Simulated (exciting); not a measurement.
**Core excitons at the Se K edge of MgSe**

Aim: the Se K absorption edge of MgSe with the electron–hole interaction treated explicitly, and what each term of the kernel does.

Method: X-ray absorption, core-level Bethe-Salpeter equation, exchange and statically screened direct term, Tamm-Dancoff, all-electron LAPW+lo LDA, in exciting sodium.

### Step 1. The starting structure

Symmetry: F-43m, No. 216, cubic system. Conventional cell: a = 5.938 Å, b = 5.938 Å, c = 5.938 Å, α = 90.00°, β = 90.00°, γ = 90.00°. Nearest to Se lie 4 Mg at 2.57 Å. Nearest to Mg lie 4 Se at 2.57 Å. Farther neighbours and most contacts between anions are not listed.

As a file:

```xyz
2
Lattice="0.0000 2.9689 2.9689 2.9689 0.0000 2.9689 2.9689 2.9689 0.0000" Properties=species:S:1:pos:R:3 pbc="T T T"
Se    4.4534    4.4534    4.4534
Mg    0.0000    0.0000    0.0000
```

Differences between curves are given as r.m.s. difference over r.m.s. height.

### Step 2. The self-consistent potential

The species files are the program's own, with muffin-tin radii set in the input.

File input.xml:

```
<input>
  <title>MgSe</title>
  <structure speciespath="." autormt="false" epslat="1.0e-5">
    <crystal>
      <basevect>0.0000000000 5.6104602248 5.6104602248</basevect>
      <basevect>5.6104602248 0.0000000000 5.6104602248</basevect>
      <basevect>5.6104602248 5.6104602248 0.0000000000</basevect>
    </crystal>
    <species speciesfile="Se.xml" rmt="2.300">
      <atom coord="0.7500000000 0.7500000000 0.7500000000"/>
    </species>
    <species speciesfile="Mg.xml" rmt="2.300">
      <atom coord="0.0000000000 0.0000000000 0.0000000000"/>
    </species>
  </structure>
  <groundstate do="fromscratch" xctype="LDA_PW" ngridk="4 4 4" rgkmax="7" gmaxvr="14" nempty="8" swidth="0.001" maxscl="100" epsengy="1e-5"/>
</input>
```

On the command line:

```console
$ OMP_NUM_THREADS=1 mpirun -n 4 exciting
```

Numbers of over 12 decimals in the logs are rounded to 6 here.

What it wrote:

```text
EXCITING SODIUM started
********************************************************************************
* Ground-state run starting from atomic densities                              *
********************************************************************************
+ Starting initialization                                                      +
[... lattice and species ...]
 Spin treatment                             :    spin-unpolarised
 Number of Bravais lattice symmetries       :      48
[...]
valence-band maximum at    1      0.0000  0.0000  0.0000
     conduction-band minimum at    1      0.0000  0.0000  0.0000
+ Self-consistent loop stopped                                                 +
 STATE.OUT is written
********************************************************************************
* Groundstate module stopped                                                   *
********************************************************************************
 Total time spent (seconds)                 :        13.43
| EXCITING SODIUM stopped                                                      =
[key lines of the parts left out:]
Total energy                               :     -2626.70587582
Fermi energy                               :         0.08621082
```

The job ended after 15 s (4 MPI ranks of Arm Neoverse V1, shared host).

The mesh shows a gap of 2.39 eV. Core levels (Dirac, from the valence top):

```
atom  level  energy (eV)
  Se  2s1/2      -1596.3
  Se  2p1/2      -1432.7
  Se  2p3/2      -1391.0
  Se  3s1/2       -204.9
  Se  3p1/2       -148.9
  Se  3p3/2       -143.0
  Mg  1s1/2      -1247.7
```

### Step 3. A richer basis for the empty states

Each species file gets more local orbitals, built from u and its energy derivative at 0.15 Ha and u at 0.9 Ha.

input.xml is that of step 2.

File SPECIES.xml, added lines:

```
<lo l="L">  <!-- L = 0, 1, 2 -->
  <wf matchingOrder="0" trialEnergy="0.1500" searchE="false"/>
  <wf matchingOrder="1" trialEnergy="0.1500" searchE="false"/>
  <wf matchingOrder="0" trialEnergy="0.9000" searchE="false"/>
</lo>
```

On the command line:

```console
$ OMP_NUM_THREADS=1 mpirun -n 4 exciting
```

What it wrote:

```text
EXCITING SODIUM started
********************************************************************************
* Ground-state run starting from atomic densities                              *
********************************************************************************
+ Starting initialization                                                      +
[... lattice and species ...]
 Spin treatment                             :    spin-unpolarised
 Number of Bravais lattice symmetries       :      48
[...]
valence-band maximum at    1      0.0000  0.0000  0.0000
     conduction-band minimum at    1      0.0000  0.0000  0.0000
+ Self-consistent loop stopped                                                 +
 STATE.OUT is written
********************************************************************************
* Groundstate module stopped                                                   *
********************************************************************************
 Total time spent (seconds)                 :        10.68
| EXCITING SODIUM stopped                                                      =
[key lines of the parts left out:]
Total energy                               :     -2626.70622863
Fermi energy                               :         0.08645274
```

Run time: 12 s. Hardware: 4 MPI ranks.

Against the first ground state the total energy moves by -5 meV an atom and the gap by 0.00 eV.

### Step 4. Screening, kernels and BSE for Se atom 1

The absorber has 4 Mg at 2.57 Å (tetrahedral, site symmetry -43m).

Changes to input.xml since step 3:

```diff
@@ -15,3 +15,20 @@
   </structure>
-  <groundstate do="fromscratch" xctype="LDA_PW" ngridk="4 4 4" rgkmax="7" gmaxvr="14" nempty="8" swidth="0.001" maxscl="100" epsengy="1e-5"/>
+  <groundstate do="skip" xctype="LDA_PW" ngridk="4 4 4" rgkmax="7" gmaxvr="14" nempty="8" swidth="0.001" maxscl="100" epsengy="1e-5"/>
+  <xs xstype="BSE" ngridk="5 5 5" ngridq="5 5 5" vkloff="0.097 0.273 0.493" rgkmax="7" nempty="24" gqmax="3" lmaxapwwf="5" lmaxemat="2" broad="0.04300" tevout="true">
+    <energywindow intv="457.976 459.593" points="439"/>
+    <screening screentype="full" nempty="43"/>
+    <BSE xas="true" xasspecies="1" xasatom="1" xasedge="K" bsetype="singlet" nstlxas="1 20"/>
+    <qpointset>
+      <qpoint>0 0 0</qpoint>
+    </qpointset>
+    <plan>
+      <doonly task="xsgeneigvec"/>
+      <doonly task="writepmatxs"/>
+      <doonly task="scrgeneigvec"/>
+      <doonly task="scrwritepmat"/>
+      <doonly task="screen"/>
+      <doonly task="scrcoulint"/>
+      <doonly task="exccoulint"/>
+    </plan>
+  </xs>
 </input>
```

File input.xml for the last start (plan only):

```
  <plan>
    <doonly task="bse"/>
  </plan>
```

On the command line:

```console
$ OMP_NUM_THREADS=1 mpirun -n 4 exciting
$ OMP_NUM_THREADS=4 exciting
```

What it wrote:

```text
| EXCITING SODIUM started for task xsgeneigvec ( 301)                          =
One-shot GS runs for BSE calculations
One-shot GS runs for k+qmt/2 grids
Info(xsgeneigvec): Generating eigenvectors for Q-point      1
Info(xsgeneigvec): Generation of eigenvectors finished
| EXCITING SODIUM started for task writepmatxs ( 320)                          =
Info(writepmatxs): Momentum matrix elements finished
| EXCITING SODIUM started for task scrgeneigvec ( 401)                         =
One-shot GS runs for BSE calculations
One-shot GS runs for k+qmt/2 grids
[...]
Info(setup_bse_block): Setting up RR part of hamiltonian
Info(setup_bse_block): Singlet spin state
Info(bse): Diagonalizing RR Hamiltonian (TDA)
Info(bse): Invoking Lapack routine ZHEEVR
      5000 eigen solutions found in the interval:
         i1=       1 i2=    5000
Info(bse): Writing excition energies and oscillator strengths to text file.
Info(makespectrum_dist): Making spectrum using formula for coupling with time reversed AR basis.
Info(makespectrum_dist): Using formalism for vanishing momentum transfer.
Info(writederived): Writing quantities derived from the macroscopic dielectric function.
Info(bselauncher): Spectrum finished for iqmt=  1
Info(bselauncher): All done for BSE type singlet
```

Run time: 19 min. Hardware: 4 MPI ranks.

Wall time by task: xsgeneigvec 3.5 s, writepmatxs 8.7 s, scrgeneigvec 2.9 s, scrwritepmat 2 s, screen 2.2 min, scrcoulint 6.5 min, exccoulint 8.9 min, bse 63 s.

The Se K spectrum of Se atom 1 (energy from the Kohn–Sham onset, core level to the lowest empty state found on the meshes used, 12474.17 eV; the ground-state mesh sets it, and the shifted mesh has its lowest transition 0.45 eV above it; Im ε scaled to the maximum of the singlet run; cut below the end of the band set):

```
E (eV)  Im ε
  -8.5  0.03
  -8.0  0.03
  -7.5  0.03
  -7.0  0.03
  -6.5  0.04
  -6.0  0.04
  -5.5  0.05
  -5.0  0.05
  -4.5  0.06
  -4.0  0.07
  -3.5  0.08
  -3.0  0.10
  -2.5  0.12
  -2.0  0.14
  -1.5  0.18
  -1.0  0.24
  -0.5  0.33
   0.0  0.46
   0.5  0.65
   1.0  0.85
   1.5  0.97
   2.0  1.00
   2.5  1.00
   3.0  0.99
   3.5  0.96
   4.0  0.92
   4.5  0.87
   5.0  0.79
   5.5  0.71
   6.0  0.64
   6.5  0.60
   7.0  0.57
   7.5  0.53
   8.0  0.49
   8.5  0.46
   9.0  0.45
   9.5  0.46
  10.0  0.47
  10.5  0.49
  11.0  0.51
  11.5  0.52
  12.0  0.53
  12.5  0.54
  13.0  0.53
  13.5  0.53
  14.0  0.53
  14.5  0.52
  15.0  0.51
  15.5  0.50
  16.0  0.48
  16.5  0.45
  17.0  0.44
  17.5  0.42
  18.0  0.42
  18.5  0.41
  19.0  0.39
```

Maxima (height): 2.6 eV (1.00) and 12.3 eV (0.54).

The Hamiltonian has 5000 rows. The lowest groups of eigenvalues and the brightest ones, on the scale above (the program counts from the shifted mesh's onset, 0.45 eV higher). Core spinors bring spin-forbidden partners, so dark means forbidden by spin or by symmetry, and the shifted mesh splits states that symmetry would keep together:

```
energy (eV)  states within 10 meV  relative strength
     -0.164                     2              0.032
      0.253                     2               0.17
      0.473                     2              0.064
      0.546                     2               0.25
      0.596                     2              0.015
      0.694                     2               0.28
      0.753                     2               0.49
      0.838                     2               0.52
      1.088                     2               1.00
      1.225                     4               0.87
      1.272                     2               0.46
      2.971                     4               0.62
      3.040                     4               0.67
```

### Step 5. Independent particles

Changes to input.xml since step 4:

```diff
@@ -19,3 +19,3 @@
     <screening screentype="full" nempty="43"/>
-    <BSE xas="true" xasspecies="1" xasatom="1" xasedge="K" bsetype="singlet" nstlxas="1 20"/>
+    <BSE xas="true" xasspecies="1" xasatom="1" xasedge="K" bsetype="IP" nstlxas="1 20"/>
     <qpointset>
@@ -24,9 +24,3 @@
     <plan>
-      <doonly task="xsgeneigvec"/>
-      <doonly task="writepmatxs"/>
-      <doonly task="scrgeneigvec"/>
-      <doonly task="scrwritepmat"/>
-      <doonly task="screen"/>
-      <doonly task="scrcoulint"/>
-      <doonly task="exccoulint"/>
+      <doonly task="bse"/>
     </plan>
```

On the command line:

```console
$ OMP_NUM_THREADS=4 exciting
```

What it wrote:

```text
| EXCITING SODIUM started for task bse ( 445)                                  =
Info(bselauncher): Init time:    0.472602
Info(bselauncher): Setting up and diagonalizing BSE Hamiltonian.
Info(bselauncher): Using momentum transfer vectors from list :   1 to  1
Info(bselauncher): Distributing qmt-points over   1 processes.
Info(bselauncher): BSE type: IP
Info(bselauncher): Momentum transfer list index: iqmt=  1
Info(bselauncher): Momentum transfer: vqmtl=   0.000   0.000   0.000
Info(bse): Inspecting occupations...
Info(setranges_modxs): Number of non-reduced k-points:      125
[...]
highest unoccupied state:  33
  Opening gap with a scissor of:      0.000/H      0.000/eV
Info(select_transitions): Number of participating transitions:    5000
Info(bse): Selecting transitions...
Info(bse):bsegap (eV): 12474.621710
Info(bse): IP requested, nothing much to do
Info(bse): Writing excition energies and oscillator strengths to text file.
Info(makespectrum_dist): Making spectrum using formula for coupling with time reversed AR basis.
Info(makespectrum_dist): Using formalism for vanishing momentum transfer.
Info(writederived): Writing quantities derived from the macroscopic dielectric function.
Info(bselauncher): Spectrum finished for iqmt=  1
Info(bselauncher): All done for BSE type IP
```

Elapsed: 1.5 s, on 4 threads.

Maxima (height): 5.6 eV (0.75) and 16.2 eV (0.61). The spectrum differs from the singlet run by 43 % r.m.s. Moving the earlier curve by +2.8 eV leaves 22 %. The highest maximum lies at 5.6 eV (0.75), against 2.6 eV (1.00).

### Step 6. Exchange alone

Changes to input.xml since step 5:

```diff
@@ -19,3 +19,3 @@
     <screening screentype="full" nempty="43"/>
-    <BSE xas="true" xasspecies="1" xasatom="1" xasedge="K" bsetype="IP" nstlxas="1 20"/>
+    <BSE xas="true" xasspecies="1" xasatom="1" xasedge="K" bsetype="RPA" nstlxas="1 20"/>
     <qpointset>
```

On the command line:

```console
$ OMP_NUM_THREADS=4 exciting
```

What it wrote:

```text
| EXCITING SODIUM started for task bse ( 445)                                  =
Info(bselauncher): Init time:    0.473609
Info(bselauncher): Setting up and diagonalizing BSE Hamiltonian.
Info(bselauncher): Using momentum transfer vectors from list :   1 to  1
Info(bselauncher): Distributing qmt-points over   1 processes.
Info(bselauncher): BSE type: RPA
Info(bselauncher): Momentum transfer list index: iqmt=  1
Info(bselauncher): Momentum transfer: vqmtl=   0.000   0.000   0.000
Info(bse): Inspecting occupations...
Info(setranges_modxs): Number of non-reduced k-points:      125
[...]
Info(setup_bse_block): Setting up RR part of hamiltonian
Info(setup_bse_block): Using RPA approximation
Info(bse): Diagonalizing RR Hamiltonian (TDA)
Info(bse): Invoking Lapack routine ZHEEVR
      5000 eigen solutions found in the interval:
         i1=       1 i2=    5000
Info(bse): Writing excition energies and oscillator strengths to text file.
Info(makespectrum_dist): Making spectrum using formula for coupling with time reversed AR basis.
Info(makespectrum_dist): Using formalism for vanishing momentum transfer.
Info(writederived): Writing quantities derived from the macroscopic dielectric function.
Info(bselauncher): Spectrum finished for iqmt=  1
Info(bselauncher): All done for BSE type RPA
```

Wall time 63 s (4 threads).

Maxima (height): 5.6 eV (0.75) and 16.2 eV (0.61). The spectrum is that of the independent-particle run within 1 %.

### Step 7. From independent particles to the full kernel

```
  level  curve passes 0.15 (eV)  highest maximum (eV)  its height
     IP                     0.4                   5.6        0.75
    RPA                     0.4                   5.6        0.75
singlet                    -1.9                   2.6        1.00
```

```
E (eV)    IP   RPA  singlet
  -8.0  0.02  0.02     0.03
  -7.0  0.02  0.02     0.03
  -6.0  0.02  0.02     0.04
  -5.0  0.03  0.03     0.05
  -4.0  0.04  0.04     0.07
  -3.0  0.04  0.04     0.10
  -2.0  0.06  0.06     0.14
  -1.0  0.08  0.08     0.24
   0.0  0.12  0.12     0.46
   1.0  0.21  0.21     0.85
   2.0  0.36  0.36     1.00
   3.0  0.49  0.49     0.99
   4.0  0.62  0.62     0.92
   5.0  0.72  0.72     0.79
   6.0  0.74  0.74     0.64
   7.0  0.68  0.68     0.57
   8.0  0.63  0.63     0.49
   9.0  0.53  0.53     0.45
  10.0  0.47  0.47     0.47
  11.0  0.48  0.48     0.51
  12.0  0.54  0.54     0.53
  13.0  0.57  0.57     0.53
  14.0  0.58  0.58     0.53
  15.0  0.60  0.60     0.51
  16.0  0.61  0.61     0.48
  17.0  0.61  0.61     0.44
  18.0  0.58  0.58     0.42
  19.0  0.58  0.58     0.39
```

### Step 8. Results

| Quantity | Value |
| --- | --- |
| absorber and edge | Se K, atom 1 |
| surroundings | 4 Mg at 2.57 Å (tetrahedral, site symmetry -43m) |
| first bright state | 0.25 eV from the Kohn–Sham onset, on this mesh |
| highest maximum | 2.6 eV |
| cost of the BSE run | 19 min on 4 MPI ranks of Arm Neoverse V1, shared host; the last task ran on as many threads |

**Reading.** Is a core exciton bound? Undecided on this mesh: the first bright state (over 5 % of the brightest) lies at 0.25 eV from the Kohn–Sham onset and at -0.20 eV from the lowest bare transition of its own mesh; weaker or dark states reach down to -0.16 eV. Exchange alone changes the independent-particle spectrum by 0.0 % r.m.s. With 125 k points the binding energies are rough. The kernel cutoff is low for a compact core orbital, so the effect of exchange is a lower bound. The zero comes from the unshifted 4×4×4 ground-state mesh; it is exact only where the band minimum lies on that mesh. The Kohn–Sham onset, 12474 eV, is no photon energy (tabulated edge of the element: 12658 eV): the scale needs a rigid shift. Bands and screening come from semilocal DFT, whose small gap overscreens. Vibrations and energy-dependent lifetimes are left out. The structure is a Materials Project entry, computed there, and may be a hypothetical form.

[Banner, clock and machine lines of the logs are left out without a mark of their own.]

[Logs are printed without paths, hosts, clocks, repeated set-up lines and the standing remarks that a program may print on its own settings, such as how far it seeks lower states.]

[Hosts, paths, dates, database ids (printed as entryN), source tags and the programs' standing remarks are cut or masked in the printed files.]
